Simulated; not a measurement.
# W_Al in AlN (F-43m), charge +2, part 2 of 2

Wanted: the geometry of W_Al at charge +2 in AlN (F-43m), and the states that it brings. We take a cell of 54 host atoms with 1 Al taken out and 1 W put in.

Plane-wave PAW DFT, r2SCAN; relaxation and single points of a defect supercell at fixed charge in a uniform background.

So far: The structure; Relaxing the atoms, r2SCAN.

**3. Single point on the relaxed structure**

Level of this step: plane-wave PAW DFT, r2SCAN; single point of a charged defect supercell on the structure relaxed with r2SCAN; PAW set soft_1.

Defect states can disperse in a cell of this size, so the energy is taken again at a 2×2×2 shifted mesh, on the relaxed structure. This run also reports how far each state near the gap is spread, and the spin density at the nuclei.

The sampling is now a 2×2×2 shifted mesh.

Input file qp2_M1.point/input.yaml:

```yaml
crystal:
  checkpoint: "../qp2_M1.relax.run"
  host: checkpoint
total_charge: 2
basis:
  ecutwfc: 500
  xc_grid: 2
hamiltonian:
  xc: r2scan
  pseudopotentials: { kind: paw, paw: { folder: soft_1 } }
kpoints:
  mp_grid: { grid: [2, 2, 2], shift: [0.5, 0.5, 0.5] }
magnetization:
  spin_polarized: true
  initial_magnetization: 1
  spin_locking: { lock_magnetization: hard }
scf:
  occupations: { method: fermi_dirac, width: 0.01 }
  max_iter: 100
output:
  forces: true
  eigenvalues: true
  charged_corrections:
    epsilon: 4.64
    static_epsilon: 8.51
    defect_position: [0.333333, 0.666667, 0.666667]
  eigenstates: { localisation: true }
  populations: true
  efg: {}
checkpoint:
  read: "../qp2_M1.relax.run"
  write: "../qp2_M1.point.run"
  compress: false
  write_wavefunctions: false
  write_every: 100000
```

Launch:

```bash
$ dft run input.yaml --threads 4 --pin off --max-ram 7536MiB --backend cpu --events-out ev --progress --plain --runs-dir out
```

Numbers of over 12 decimals in the logs are rounded to 6 here.

Log:

```text
[...]
crystal.checkpoint: the structure is that of <dir>, a `relax` run, at its step 20: its result, under r2scan at a charge of 2 e; 54 atoms read, 1 with a starting moment; crystal.structure_sha256 for this input is
W: output.efg is read without spin–orbit coupling, which moves field gradients at and beside such atoms by some per cent and up to a factor of two; PAW files take it under magnetization.noncollinear and magnetization.spin_orbit
[...]
Crystal: 54 atoms, lattice volume = 563.102 Å³
Basis set: ecut = 500 eV, 14331 PW (Γ), exchange–correlation on 144×144×144 points (8 copies of the dense FFT grid, shifted against one another)
Bands: 167, of which v1, the nominal top of the filled ones, is band 113 counted from 1 (112 counted from 0)
Symmetry: 1 space group operations
[...]
k-points: 4 of 8 (time reversal used)
[...]
Stability of the state it starts from, as read at its close in the collinear treatment: not read, because the mixer in use, unlike msr1, does not test its closes by its own steps (another_mixer); its run was given moments
Starting moments: Σ|m| = 1 μB on 1 of 54 sites; this step starts from the density that it was given
[...]
SCF iter  11: F=-34939.751106 eV  HF=-34939.751106 eV  |F-HF|=8.97e-9  |Δ(HF+E_count)|=   4.44e-9  Δρ=2.68e-6 (↑2.68e-6 ↓2.12e-6)  dr2=6.32e-8  dr2_τ=3.13e-10  dr2_m=7.29e-10  M=1.000 μB ∫|m|=1.114 μB  ethr=4.44e-11  ⟨swp⟩=3.8  Hψ=3625  notcnv=0
SCF 1 converged in 11 iterations: F = -34939.751106 eV  dr2 = 6.32e-8
[...]
this state was not tested for a lower state beside it, because the mixer in use, unlike msr1, does not test its closes by its own steps (another_mixer; see scf.mixing.algorithm and scf.lower_state_search)
SCF converged after 11 iterations
Magnetization: 1.0000 μB (113.0000 up, 112.0000 down)
Absolute magnetization: 1.1190 μB (∫|ρ↑−ρ↓|, with the PAW one-centre terms)
[...]
Per-site moments (μB) at R_I (Å): [(3.3270334198356006e-5, 0.777592), (-2.861979034634089e-6, 0.775198), (6.992249761473458e-7, 0.777036), [... 51 left out ...]
Free energy (F): -34939.751106 eV
[...]
Internal energy: -34939.751106 eV  (E = F + TS)
E sigma→0 (E₀):  -34939.751106 eV
Fermi energy:    9.880218 (↑ 9.880218, ↓ 8.791516) eV
[...]
--- Forces (eV/Å), atoms counted from 1 ---
  atom   1  Al     0.04285332     0.04752727     0.04545505
  atom   2  N     -0.04621603    -0.04285800    -0.04264474
  [... 15 atoms left out ...]
  atom  18  N     -0.01748326    -0.07827872    -0.07122709
  [... 4 atoms left out ...]
  atom  23  Al     0.00984933     0.04259226     0.01865149
  [... 6 atoms left out ...]
  atom  30  N     -0.00237468    -0.08269199    -0.11715512
  atom  31  Al     0.01233521     0.01508863     0.04082631
  [... 2 atoms left out ...]
  atom  34  N     -0.00744900    -0.13381596    -0.07781394
  atom  35  W      0.00582507     0.11706797     0.10139407
  atom  36  N      0.04962520     0.02979612     0.02893636
  [... 10 atoms left out ...]
  atom  47  Al     0.03804344     0.04439236     0.02844099
  [... 3 atoms left out ...]
  atom  51  Al     0.03917621     0.02185173     0.05396851
  [... 1 atom left out ...]
  atom  53  Al     0.03688814     0.02544372     0.03159046
  [... 1 atom left out ...]
  max |Σ_I F_I| component: 1.36e-2 eV/Å
--- PAW observables at the nuclei: V_zz in 10²¹ V/m², potentials from the cell's mean, atoms counted from 1 ---
  [... 34 lines on atoms farther from the defect left out ...]
  atom  18  N  V_zz =    -1.152332   η = 0.5562   by run symmetry: allowed
            electrostatic potential = -515.975185 V   contact ρ = 1412.294681 e/Å³   contact ρ_s (e/Å³): all electrons -0.007411, valence +0.021661
  [... 8 lines on atoms farther from the defect left out ...]
  atom  23  Al V_zz =    +2.416376   η = 0.0355   by run symmetry: allowed
[...]
atom  30  N  V_zz =    -1.154815   η = 0.6612   by run symmetry: allowed
[...]
atom  31  Al V_zz =    +2.437136   η = 0.0320   by run symmetry: allowed
[...]
atom  34  N  V_zz =    -1.145026   η = 0.6865   by run symmetry: allowed
[...]
atom  35  W  V_zz =   -23.130591   η = 0.0804   by run symmetry: allowed
[...]
atom  36  N  V_zz =    -1.295677   η = 0.3778   by run symmetry: allowed
[...]
atom  47  Al V_zz =    +2.396024   η = 0.1577   by run symmetry: allowed
[...]
atom  51  Al V_zz =    +2.383440   η = 0.1579   by run symmetry: allowed
[...]
atom  53  Al V_zz =    +1.857670   η = 0.0635   by run symmetry: allowed
[...]
--- Charged-cell corrections in eV (Makov–Payne, q = +2.000 e, ε = 4.640 of the electrons, 8.510 with the ions) ---
[...]
E_corr1          = +2.170906  (monopole, q²α_M/2εL)
  F Makov-Payne    = n/a  (the rows are of the electrons' constant alone; dft place-levels tells what screens the charge)
[...]
--- Band table (eV; the first three rows and the last of 8) ---
[...]
[... further k-points left out ...]
--- Löwdin populations: 54 sites ---
  site symbol       q [e]    m [muB]
     0     Al      1.8659     0.0001
     1      N      6.0334     0.0000
  [... 15 atoms left out ...]
    17      N      5.8350     0.0206
  [... 4 atoms left out ...]
    22     Al      1.8780     0.0048
  [... 6 atoms left out ...]
    29      N      5.8332     0.0176
    30     Al      1.8777     0.0044
  [... 2 atoms left out ...]
    33      N      5.8328     0.0174
    34      W     12.5363     0.8147
    35      N      5.8337     0.0205
  [... 10 atoms left out ...]
    46     Al      1.8783     0.0041
  [... 3 atoms left out ...]
    50     Al      1.8786     0.0044
  [... 1 atom left out ...]
    52     Al      1.8848     0.0123
  [... 1 atom left out ...]
  spilling = 0.007430 (of n_electrons = 225.000000)
```

Wall time 2 min (4 threads of Arm Neoverse V1, shared host); peak memory 3 GiB; 7.8 min of CPU time.

Reading the cycles: dr2 is the Hartree energy of the density residual (eV), the measure of convergence; HF is the Harris–Foulkes estimate of the energy, which meets the free energy F at convergence.

Under r2SCAN at a 2×2×2 shifted mesh the largest force component on this structure is 0.13 eV/Å, so it isn't at rest in these settings.

States next to the filling edge at the first k-point, on the run's own zero (eigenstates.tsv). The participation number counts the atoms that a state is spread over, of 54; bands count from 0.

```csv
spin,band,energy (eV),occupation,participation,largest share on,share
down,106,6.751,1.00,24.1,N10,0.10
down,107,6.766,1.00,26.9,N40,0.06
down,108,6.851,1.00,27.9,N38,0.07
down,109,6.853,1.00,28.6,N10,0.06
down,110,7.097,1.00,23.4,N40,0.08
down,111,7.102,1.00,23.9,N2,0.08
down,112,10.476,0.00,3.3,W35,0.53
down,113,11.095,0.00,3.6,W35,0.51
down,114,11.287,0.00,8.0,W35,0.31
down,115,11.441,0.00,7.8,W35,0.32
down,116,11.587,0.00,7.5,W35,0.33
up,107,6.763,1.00,26.6,N40,0.06
up,108,6.847,1.00,28.0,N10,0.06
up,109,6.849,1.00,27.6,N38,0.07
up,110,7.096,1.00,23.4,N40,0.08
up,111,7.098,1.00,23.6,N2,0.08
up,112,9.580,1.00,3.3,W35,0.53
up,113,10.066,0.00,3.3,W35,0.53
up,114,11.171,0.00,7.7,W35,0.32
up,115,11.340,0.00,7.5,W35,0.32
up,116,11.361,0.00,7.7,W35,0.32
up,117,12.263,0.00,44.4,W35,0.06
```

Under r2SCAN at the first k-point of a 2×2×2 shifted mesh, the highest filled state is spin up, spread over 3 of 54 atoms, and the lowest empty one, 0.49 eV above it, is spin up, spread over 3 of 54 atoms.

Valence electrons by atom (Löwdin), nearest atoms first, with the excess over far atoms of the same element, which can also hold differences between inequivalent host sites (the log counts sites from 0):

```csv
atom,distance from the centre (Å),electrons,excess
W35,0.02,12.536,-
N36,1.90,5.834,-0.200
N34,1.92,5.833,-0.201
N30,1.93,5.833,-0.200
N18,1.93,5.835,-0.198
Al23,3.13,1.878,0.012
Al31,3.14,1.878,0.012
Al51,3.14,1.879,0.013
```

The largest moments in the atoms' spheres: W35 0.38, N36 0.02, N18 0.02, N30 0.02, N34 0.02, Al53 0.00 μB.

Contact couplings A = (2/3) μ0 ge μB gN μN ρs / (2S h), for each element's most abundant magnetic isotope:

```csv
atom,isotope,distance from the centre (Å),contact spin density (e/Å³),A (MHz)
W35,183W,0.02,-3.34,-93.4
Al53,27Al,3.14,0.237,40.9
Al17,27Al,3.17,0.232,40.0
Al25,27Al,3.16,0.220,38.0
Al21,27Al,3.16,0.220,38.0
Al23,27Al,3.13,0.0624,10.8
Al13,27Al,3.15,0.0623,10.8
Al29,27Al,3.16,0.0605,10.5
Al51,27Al,3.14,0.0582,10.1
Al5,27Al,3.15,0.0551,9.5
```

From the caveats of place-levels on the r2SCAN run of this state at a 2×2×2 shifted mesh, each cut to its opening words:

- charge +2 (1 μB): it parts from the run at its places by a charge that spreads by about 1.5 Å along one vector (1.3 Å or more is wide), by its potential at epsilon 4.64, taken [...]
- charge +2 (1 μB): its alignment with the host at atomic sites is doubtful: the mean over the far sites moves by -0.1422 eV from their farther parts to their nearer, more than [...]
- charge +2 (1 μB): flagged: stability check not made

**4. Outcome**

```yaml
charge: +2
total_moment: 1.00 μB, locked in the input
energy_gained_in_the_first_finished_relaxation_of_this_state_as_set_up: 2.67 eV, from the randomly displaced start
largest_displacement_from_the_ideal_sites: 0.09 Å
neighbours_of_w35: N 1.92, N 1.92, N 1.92, N 1.92, Al 3.13, Al 3.14, Al 3.15, Al 3.15, Al 3.15, Al 3.15, Al 3.15, Al 3.15, Al 3.15, Al 3.16 Å
correction_by_place_levels_image_charge_and_alignment_r2scan: 1.97 eV
move_of_w35_off_its_site: 0.02 Å
highest_filled_state_at_the_first_k_point: spin up, spread over 3 of 54 atoms
lowest_empty_state_at_the_first_k_point: 0.49 eV above it, spin up, spread over 3 of 54 atoms
largest_contact_hyperfine_coupling: -93 MHz (183W, W35)
```

At charge +2 the cell relaxes by 2.67 eV from its start (a figure that depends in part on that start) in its first finished relaxation; after the last one (r2SCAN) atoms stand up to 0.09 Å from the ideal sites; at the first k-point the highest filled state is spread over 3 of 54 atoms and the lowest empty one lies 0.49 eV above it. place-levels (r2SCAN) holds charge +2 at 1 μB, and puts (+2/+1) at 1.97 eV above the valence top, with a gap of 3.92 eV. The energy fell by 2.669 eV from the randomly displaced start; against the sites as typed, Al17 ends farthest off, by 0.09 Å, once the mean shift is taken out. Against a neutral run at the same places, place-levels reads the difference in charge as wide (1.45 Å where it is widest against the cell, wide from 1.31 Å); the carrier so read can be that of either run. Keep in mind: r2SCAN makes the gap too small and tends to spread out bound carriers; spin–orbit coupling, which can matter with heavy atoms, is left out; force components of up to 0.13 eV/Å remain in a run at the final settings.

[Logs are printed without paths, hosts, clocks, repeated set-up lines and the standing remarks that a program may print on its own settings, such as how far it seeks lower states.]

[Hosts, paths, dates, database ids (printed as entryN), source tags and the programs' standing remarks are cut or masked in the printed files.]

[A defect's name tells the site on which it was built; relaxed atoms can leave that site.]

[For some hosts the program warned that the k-mesh of the response run may be too coarse for force constants and the static dielectric constant; such warnings are not shown here.]
